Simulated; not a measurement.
**Vibrations at H_i in Li9S3N (Pm-3m)**

Aim: the vibrational modes that H_i brings to Li9S3N (Pm-3m) at charge +1. Model: a cell of 208 host atoms with 1 H put in, relaxed beforehand.

Main program and level: unnamed code; plane-wave PAW DFT, PBEsol; finite-displacement force constants among the atoms nearest to a defect, the others at rest.

**1. Starting point**

The cell holds 209 atoms: 144 Li, 48 S, 16 N and 1 H. Its edges and angles: a = 15.428 Å, b = 15.428 Å, c = 15.428 Å, α = 60.0°, β = 60.0°, γ = 60.0°. It derives from Li9S3N (space group Pm-3m). Nearest the centre at fractional (0.470, 0.470, 0.702): H209 at 1.18 Å, Li44 at 1.31 Å, S201 at 1.38 Å, Li185 at 2.24 Å, Li40 at 2.49 Å, Li145 at 2.63 Å, Li80 at 2.73 Å, N207 at 2.74 Å. The cell carries charge +1.

The cell's shortest repeat is 15.4 Å.

**2. Vibrational modes, charge +1**

Displacing only the atoms next to the defect is far cheaper than the whole cell and serves for modes that stay there; each atom costs up to six self-consistent solves.

The 6 atoms nearest to the defect's light atom are displaced in turn, the others stay at rest.

The input, phon.qp1/input.yaml:

```yaml
crystal:
  lattice:
    - [0.0, 10.90945604, 10.90945604]
    - [10.90945604, 0.0, 10.90945604]
    - [10.90945604, 10.90945604, 0.0]
  atoms:
    - { symbol: Li, position: [0.05409356052, 0.33651144026, 0.05426574608] }
    - { symbol: Li, position: [0.30470217106, 0.08728536888, 0.3042405392] }
    - { symbol: Li, position: [0.0538834953, 0.05428647679, 0.05487489042] }
    - { symbol: Li, position: [0.30487696559, 0.30348020834, 0.30449195174] }
    - { symbol: Li, position: [0.19614196587, 0.19467210614, 0.19610531006] }
    - { symbol: Li, position: [0.44562530861, 0.44503653876, 0.44571424787] }
    - { symbol: Li, position: [0.19550615207, 0.41264366552, 0.19729127695] }
    - { symbol: Li, position: [0.44580294307, 0.1622723977, 0.44575856019] }
    - { symbol: Li, position: [0.16296395725, 0.44509731886, 0.44625550551] }
    - { symbol: Li, position: [0.41332087681, 0.19562148112, 0.19536623369] }
    - { symbol: Li, position: [0.05468985142, 0.05345431303, 0.33711364747] }
    - { symbol: Li, position: [0.30302380224, 0.30403603592, 0.08871513865] }
    - { symbol: Li, position: [0.12493748405, 0.12433433617, 0.12544943474] }
    - { symbol: Li, position: [0.37520231554, 0.3743257889, 0.37504410146] }
    - { symbol: Li, position: [0.08840842257, 0.3033330386, 0.30387291144] }
    - { symbol: Li, position: [0.337130533, 0.05370977348, 0.05511861322] }
    - { symbol: Li, position: [0.19625102732, 0.19526696347, 0.41295976267] }
    - { symbol: Li, position: [0.44571594365, 0.44515280354, 0.16332831536] }
    - { symbol: S, position: [0.00018151532, -0.00037838837, 0.250185445] }
    - { symbol: S, position: [0.25062008124, 0.25010443148, -0.00028945605] }
    - { symbol: S, position: [0.00082179474, 0.24944824329, 0.2495766325] }
    - { symbol: S, position: [0.25006586567, 0.00023059519, 0.0003409828] }
    - { symbol: S, position: [8.969391e-05, 0.2499363521, -0.00013746872] }
    - { symbol: S, position: [0.25045399401, -0.00048435871, 0.25028416266] }
    - { symbol: "N", position: [-0.00023516674, 3.419581e-05, 0.00042471622] }
    - { symbol: "N", position: [0.25055704253, 0.24966144002, 0.24996401332] }
    - { symbol: Li, position: [0.05448052719, 0.33674024533, 0.55488407677] }
    - { symbol: Li, position: [0.30403529788, 0.0877577992, 0.80460158699] }
    - { symbol: Li, position: [0.05463912383, 0.05351739849, 0.55453526416] }
    - { symbol: Li, position: [0.30472159106, 0.30201835449, 0.8048208181] }
    - { symbol: Li, position: [0.19576515413, 0.19576381103, 0.69580512821] }
    - { symbol: Li, position: [0.4391831406, 0.44576053307, 0.95556356553] }
    - { symbol: Li, position: [0.19631625222, 0.41269354379, 0.69587816851] }
    - { symbol: Li, position: [0.44597277311, 0.16112131427, 0.94575163239] }
    - { symbol: Li, position: [0.16173486058, 0.44496412212, 0.9478032333] }
    - { symbol: Li, position: [0.41335760393, 0.19493591824, 0.69467655911] }
    - { symbol: Li, position: [0.05397984071, 0.05418210797, 0.83757645274] }
    - { symbol: Li, position: [0.30411160484, 0.30425946412, 0.58724848907] }
    - { symbol: Li, position: [0.12503907428, 0.12503130704, 0.62518248575] }
    - { symbol: Li, position: [0.37120783946, 0.37006415572, 0.87978588741] }
    - { symbol: Li, position: [0.08768410192, 0.3042772267, 0.80394419791] }
    - { symbol: Li, position: [0.33725874079, 0.05396406516, 0.55408982928] }
    - { symbol: Li, position: [0.195078072, 0.19555082407, 0.91328346201] }
    - { symbol: Li, position: [0.44615832755, 0.43576007063, 0.65802447162] }
    - { symbol: S, position: [0.0001564907, -0.00036969521, 0.75020271383] }
    - { symbol: S, position: [0.2502117921, 0.24957761098, 0.50020865958] }
    - { symbol: S, position: [-0.00052454295, 0.25018015292, 0.75042545714] }
    - { symbol: S, position: [0.25078378089, -0.00121363905, 0.50007220317] }
    - { symbol: S, position: [0.00097545367, 0.2489989252, 0.49980979808] }
    - { symbol: S, position: [0.24949609578, 0.00052005992, 0.75040168252] }
    - { symbol: "N", position: [0.00056342684, -0.00077675228, 0.49999462888] }
    - { symbol: "N", position: [0.25029647236, 0.25004108999, 0.75000417292] }
    - { symbol: Li, position: [0.05317427164, 0.83779221816, 0.05542781962] }
    - { symbol: Li, position: [0.30453901044, 0.58690138881, 0.30463267261] }
    - { symbol: Li, position: [0.0531634188, 0.55513398716, 0.05486655949] }
    - { symbol: Li, position: [0.30422414776, 0.80408931863, 0.30407057408] }
    - { symbol: Li, position: [0.1951388823, 0.69585835298, 0.19715686713] }
    - { symbol: Li, position: [0.44590466696, 0.94469093992, 0.44630320979] }
    - { symbol: Li, position: [0.19545062626, 0.91269089532, 0.19634036968] }
    - { symbol: Li, position: [0.44414861523, 0.6635331532, 0.4453691378] }
    - { symbol: Li, position: [0.16259038218, 0.94572198459, 0.44570735465] }
    - { symbol: Li, position: [0.41290175643, 0.69525925529, 0.19628078804] }
    - { symbol: Li, position: [0.05384190655, 0.55398357956, 0.33843839097] }
    - { symbol: Li, position: [0.30395623011, 0.80464955284, 0.08836790975] }
    - { symbol: Li, position: [0.12220748228, 0.62478835354, 0.12875374515] }
    - { symbol: Li, position: [0.37353528785, 0.87701860135, 0.37276514818] }
    - { symbol: Li, position: [0.08710531223, 0.80432977183, 0.3047000089] }
    - { symbol: Li, position: [0.33440020385, 0.5573880439, 0.05722593971] }
    - { symbol: Li, position: [0.19571622386, 0.69556877149, 0.41259356774] }
    - { symbol: Li, position: [0.44644315025, 0.94557411992, 0.16250068531] }
    - { symbol: S, position: [0.00019036193, 0.49959915972, 0.25022997193] }
    - { symbol: S, position: [0.24867701123, 0.75115168262, 0.00187813906] }
    - { symbol: S, position: [-0.0004060591, 0.74971763817, 0.25081989144] }
    - { symbol: S, position: [0.24871559694, 0.50106315914, 0.00173929545] }
    - { symbol: S, position: [-0.00068746361, 0.75029375147, 0.00062236221] }
    - { symbol: S, position: [0.24978348412, 0.49980978555, 0.25099432185] }
    - { symbol: "N", position: [0.00054066679, 0.49979384252, -0.00023506739] }
    - { symbol: "N", position: [0.24998081711, 0.74981276392, 0.25056311739] }
    - { symbol: Li, position: [0.054088098, 0.8371908745, 0.55422939963] }
    - { symbol: Li, position: [0.29001719193, 0.59176527722, 0.81413484289] }
    - { symbol: Li, position: [0.05423879883, 0.55335011094, 0.55471128948] }
    - { symbol: Li, position: [0.30005021438, 0.80766126432, 0.80926055824] }
    - { symbol: Li, position: [0.19540909156, 0.69658730329, 0.69410305754] }
    - { symbol: Li, position: [0.44582430053, 0.94595242898, 0.94645472552] }
    - { symbol: Li, position: [0.19573200088, 0.91321531032, 0.69559749294] }
    - { symbol: Li, position: [0.44243803913, 0.66541274303, 0.94916919413] }
    - { symbol: Li, position: [0.1620003009, 0.94664864998, 0.94657456115] }
    - { symbol: Li, position: [0.40807171975, 0.70978953978, 0.6961346493] }
    - { symbol: Li, position: [0.0550901044, 0.55392173181, 0.83710679073] }
    - { symbol: Li, position: [0.3032931922, 0.80440568779, 0.58628046488] }
    - { symbol: Li, position: [0.12278994136, 0.62625270187, 0.62352477014] }
    - { symbol: Li, position: [0.37499737798, 0.87760265771, 0.87593687127] }
    - { symbol: Li, position: [0.08661758755, 0.80404513435, 0.80477114887] }
    - { symbol: Li, position: [0.33627123239, 0.55567771903, 0.55321797963] }
    - { symbol: Li, position: [0.19222310133, 0.69975224373, 0.91714860478] }
    - { symbol: Li, position: [0.44467985629, 0.94664126576, 0.66333466795] }
    - { symbol: S, position: [0.00038178939, 0.49972080917, 0.75008131714] }
    - { symbol: S, position: [0.25012701353, 0.74969026787, 0.50009820235] }
    - { symbol: S, position: [0.00102516127, 0.74901301468, 0.74986622045] }
    - { symbol: S, position: [0.25008504167, 0.49993653531, 0.50076153191] }
    - { symbol: S, position: [0.00030708665, 0.74931204343, 0.50048544871] }
    - { symbol: S, position: [0.25425065516, 0.49906385478, 0.75073937216] }
    - { symbol: "N", position: [-4.499263e-05, 0.49939880475, 0.50057612772] }
    - { symbol: "N", position: [0.24973327907, 0.75008462219, 0.7515401254] }
    - { symbol: Li, position: [0.5556038183, 0.33625065087, 0.05448083029] }
    - { symbol: Li, position: [0.80486401476, 0.08656744532, 0.30387055987] }
    - { symbol: Li, position: [0.5545185279, 0.05446408492, 0.05416321158] }
    - { symbol: Li, position: [0.80541959194, 0.30321684565, 0.30315860187] }
    - { symbol: Li, position: [0.69610649185, 0.19526845241, 0.19600827623] }
    - { symbol: Li, position: [0.94725534798, 0.44414768166, 0.44553897049] }
    - { symbol: Li, position: [0.69595068431, 0.41221712321, 0.19561759768] }
    - { symbol: Li, position: [0.94716562516, 0.16142183219, 0.44516115597] }
    - { symbol: Li, position: [0.6671442985, 0.44053163443, 0.44215867708] }
    - { symbol: Li, position: [0.91325024139, 0.19492544052, 0.19550416243] }
    - { symbol: Li, position: [0.55395018065, 0.05367298484, 0.33767511285] }
    - { symbol: Li, position: [0.80455261526, 0.30370240399, 0.08758602411] }
    - { symbol: Li, position: [0.62677678557, 0.12309488239, 0.12669225116] }
    - { symbol: Li, position: [0.87872388361, 0.37385322219, 0.37219864941] }
    - { symbol: Li, position: [0.58758346924, 0.30385339605, 0.30398053202] }
    - { symbol: Li, position: [0.83758463903, 0.05378056648, 0.05453125624] }
    - { symbol: Li, position: [0.69657743668, 0.19438295872, 0.41200279553] }
    - { symbol: Li, position: [0.94659906414, 0.44520171617, 0.16204236945] }
    - { symbol: S, position: [0.5000706398, -0.0005317162, 0.25034340786] }
    - { symbol: S, position: [0.75011620881, 0.24971172049, 9.354104e-05] }
    - { symbol: S, position: [0.50045741777, 0.24949108967, 0.2494492106] }
    - { symbol: S, position: [0.74961530181, 0.00034058083, 0.00029529127] }
    - { symbol: S, position: [0.4993727221, 0.25310110141, -0.00325588975] }
    - { symbol: S, position: [0.74984620592, -0.00022209007, 0.25002496] }
    - { symbol: "N", position: [0.50039267224, -0.00014161896, 0.00012373147] }
    - { symbol: "N", position: [0.75043036942, 0.24937344093, 0.24975585461] }
    - { symbol: Li, position: [0.5592726957, 0.33267157372, 0.55006918025] }
    - { symbol: Li, position: [0.80437939103, 0.08648103329, 0.80465957928] }
    - { symbol: Li, position: [0.55461832387, 0.05318834731, 0.55402683814] }
    - { symbol: Li, position: [0.80451166062, 0.30325631688, 0.8055903422] }
    - { symbol: Li, position: [0.69919297807, 0.19259316019, 0.69241888047] }
    - { symbol: Li, position: [0.94611635612, 0.44585535986, 0.94552065898] }
    - { symbol: Li, position: [0.70563282879, 0.40910334525, 0.68917532234] }
    - { symbol: Li, position: [0.94603672737, 0.16220790935, 0.94609715951] }
    - { symbol: Li, position: [0.66356468029, 0.44422533825, 0.94653288357] }
    - { symbol: Li, position: [0.91331227817, 0.19540811154, 0.69571044017] }
    - { symbol: Li, position: [0.55563706824, 0.05255466212, 0.83713853652] }
    - { symbol: Li, position: [0.80721795603, 0.30061792822, 0.58440347821] }
    - { symbol: Li, position: [0.62594856119, 0.12107219602, 0.62500665439] }
    - { symbol: Li, position: [0.87673750447, 0.37302824434, 0.8767688587] }
    - { symbol: Li, position: [0.59068468479, 0.29421522931, 0.80408014392] }
    - { symbol: Li, position: [0.83835299872, 0.05262643147, 0.55396314576] }
    - { symbol: Li, position: [0.69651681181, 0.19531675265, 0.9135751809] }
    - { symbol: Li, position: [0.94535359292, 0.44527331771, 0.66335270666] }
    - { symbol: S, position: [0.5002121888, -0.00039030863, 0.75020386962] }
    - { symbol: S, position: [0.75189291136, 0.2479142612, 0.49865746148] }
    - { symbol: S, position: [0.50172813112, 0.24809184145, 0.74868529167] }
    - { symbol: S, position: [0.75034450518, -0.00101374555, 0.5000600825] }
    - { symbol: S, position: [0.50041367504, 0.24917530847, 0.49950160625] }
    - { symbol: S, position: [0.75078470518, -0.00117047042, 0.74999097313] }
    - { symbol: "N", position: [0.50001115927, -0.00073564038, 0.50028051563] }
    - { symbol: "N", position: [0.75024730423, 0.24954687689, 0.74896168882] }
    - { symbol: Li, position: [0.55468876791, 0.83685811375, 0.0545206191] }
    - { symbol: Li, position: [0.80483714605, 0.58646139957, 0.30317211925] }
    - { symbol: Li, position: [0.55463288536, 0.55411124971, 0.05438704801] }
    - { symbol: Li, position: [0.80424415667, 0.80475659661, 0.30411546554] }
    - { symbol: Li, position: [0.69552086473, 0.69570795784, 0.19582546001] }
    - { symbol: Li, position: [0.94634731023, 0.94509396533, 0.44547323289] }
    - { symbol: Li, position: [0.69550836841, 0.91213132546, 0.1961146623] }
    - { symbol: Li, position: [0.94609485354, 0.66267169276, 0.44616534467] }
    - { symbol: Li, position: [0.66330667607, 0.94568069096, 0.4450478963] }
    - { symbol: Li, position: [0.91203531438, 0.69577032579, 0.19661789467] }
    - { symbol: Li, position: [0.55476078646, 0.55420833457, 0.33654849343] }
    - { symbol: Li, position: [0.80404519635, 0.80403972474, 0.08752568617] }
    - { symbol: Li, position: [0.62543740149, 0.62462398445, 0.12477788518] }
    - { symbol: Li, position: [0.87544274092, 0.87488087495, 0.37491665686] }
    - { symbol: Li, position: [0.58710500178, 0.80350521723, 0.30509893065] }
    - { symbol: Li, position: [0.83753179705, 0.55399672938, 0.05403958885] }
    - { symbol: Li, position: [0.6978077811, 0.6951024727, 0.41174360402] }
    - { symbol: Li, position: [0.94550248296, 0.94591750606, 0.16323739232] }
    - { symbol: S, position: [0.50019796074, 0.49959581712, 0.2501607906] }
    - { symbol: S, position: [0.75020155815, 0.74959440202, 0.00021521899] }
    - { symbol: S, position: [0.4998579646, 0.74972625642, 0.25099489819] }
    - { symbol: S, position: [0.75028294352, 0.4993803982, -0.00038653722] }
    - { symbol: S, position: [0.49999371354, 0.75002358925, 0.00077643054] }
    - { symbol: S, position: [0.75062025175, 0.49939563773, 0.24927900915] }
    - { symbol: "N", position: [0.49895843061, 0.50085476703, 0.00025713998] }
    - { symbol: "N", position: [0.74976243743, 0.74952052427, 0.25053760609] }
    - { symbol: Li, position: [0.55485316575, 0.83805511356, 0.55469818856] }
    - { symbol: Li, position: [0.80418590762, 0.58646155801, 0.80451836283] }
    - { symbol: Li, position: [0.56415006309, 0.55368272853, 0.54001289696] }
    - { symbol: Li, position: [0.80453775132, 0.80354773813, 0.80468762593] }
    - { symbol: Li, position: [0.69579318035, 0.69675503261, 0.69597858838] }
    - { symbol: Li, position: [0.94562239894, 0.94580502203, 0.94594932741] }
    - { symbol: Li, position: [0.69647743455, 0.91138599773, 0.69580841962] }
    - { symbol: Li, position: [0.94581683463, 0.66254978253, 0.94554935299] }
    - { symbol: Li, position: [0.66304762414, 0.94533803287, 0.94630969485] }
    - { symbol: Li, position: [0.91252531058, 0.69508445557, 0.69644188923] }
    - { symbol: Li, position: [0.55409346492, 0.56061006979, 0.84069126203] }
    - { symbol: Li, position: [0.80514154027, 0.80363943918, 0.58712485779] }
    - { symbol: Li, position: [0.62983439303, 0.6286341445, 0.621169703] }
    - { symbol: Li, position: [0.87477617644, 0.87475142737, 0.87544633735] }
    - { symbol: Li, position: [0.58716675246, 0.8042885385, 0.80562920363] }
    - { symbol: Li, position: [0.83870994619, 0.55381188678, 0.55305609462] }
    - { symbol: Li, position: [0.69631825159, 0.69492741007, 0.91304690194] }
    - { symbol: Li, position: [0.94627942787, 0.94514986664, 0.66290248004] }
    - { symbol: S, position: [0.50142013054, 0.49840649962, 0.75135323373] }
    - { symbol: S, position: [0.74972846447, 0.74916304264, 0.5006469837] }
    - { symbol: S, position: [0.49873211203, 0.75111979231, 0.75173456714] }
    - { symbol: S, position: [0.75172823067, 0.49808046208, 0.49870533475] }
    - { symbol: S, position: [0.50077705272, 0.74556634937, 0.50423296558] }
    - { symbol: S, position: [0.7467168522, 0.50038662198, 0.74942991124] }
    - { symbol: "N", position: [0.50154365985, 0.49827357293, 0.49967548105] }
    - { symbol: "N", position: [0.75014721249, 0.74923386367, 0.7503944868] }
    - { symbol: H, position: [0.43792127655, 0.56213608821, 0.68787241488] }
  host:
    repeats: [2, 2, 2]
    atoms:
      - { symbol: Li, position: [0.10848137, 0.6745559, 0.10848137] }
      - { symbol: Li, position: [0.60848137, 0.1745559, 0.60848137] }
      # ... 24 more atoms of the perfect host
total_charge: 1
basis:
  ecutwfc: 420
  xc_grid: 2
hamiltonian:
  xc: pbesol
kpoints:
  mp_grid: { grid: [1, 1, 1] }
scf:
  occupations: { method: fermi_dirac, width: 0.01 }
  max_iter: 100
output: {}
checkpoint:
  read: "../qp1.relax_smeared.run"
  write: "../phon.qp1.run"
  compress: false
  write_wavefunctions: false
  write_every: 100000
phonons:
  supercell: [1, 1, 1]
  displaced_sites: [43, 79, 87, 184, 200, 208]
```

Run with:

```sh
> dft run input.yaml --threads 4 --pin off --max-ram 7536MiB --backend cpu --events-out ev --progress --plain --runs-dir out
```

Numbers of over 12 decimals in the logs are rounded to 6 here.

The program printed:

```text
[... repeated set-up lines and file paths are left out, and long positions are rounded to six places ...]
Engine: dft, x86_64-unknown-linux-gnu
Pseudopotentials: kind: paw
Pseudopotential: Li, paw, valence charge 3, recommended cutoff 420 eV (normal), Li.paw
Pseudopotential: S, paw, valence charge 6, recommended cutoff 420 eV (normal), S.paw
Pseudopotential: N, paw, valence charge 5, recommended cutoff 420 eV (normal), N.paw
[...]
unstable modes among the named sites: 0
  frequencies as built, with no sum rule (cm⁻¹): 145.59 153.51 175.70 228.02 250.87 271.92 358.73 372.18 400.70 406.97 427.92 429.23 440.09 466.91 483.10 542.60 585.43 2263.07
  zero-point energy: 0.520888 eV/cell   skipped modes (ω ≤ 0): 0
  not written: the harmonic force-constant file, the file of eigenvectors (these modes' are written with the force constants), the density of states and the dispersion, which are of every site
[key lines of the parts left out:]
SCF converged after 3 iterations
Free energy (F): -78002.028541 eV
Fermi energy:    4.760669 eV
```

Run time: 13 min. Hardware: 4 threads of Intel Xeon 6975P-C (Granite Rapids), shared host; peak memory 4.6 GiB; 49 min of CPU time.

[end of part 1 of 2]

[Logs are printed without paths, hosts, clocks, repeated set-up lines and the standing remarks that a program may print on its own settings, such as how far it seeks lower states.]

[Hosts, paths, dates, database ids (printed as entryN), source tags and the programs' standing remarks are cut or masked in the printed files.]

[For some hosts the program warned that the k-mesh of the response run may be too coarse for force constants and the static dielectric constant; such warnings are not shown here.]
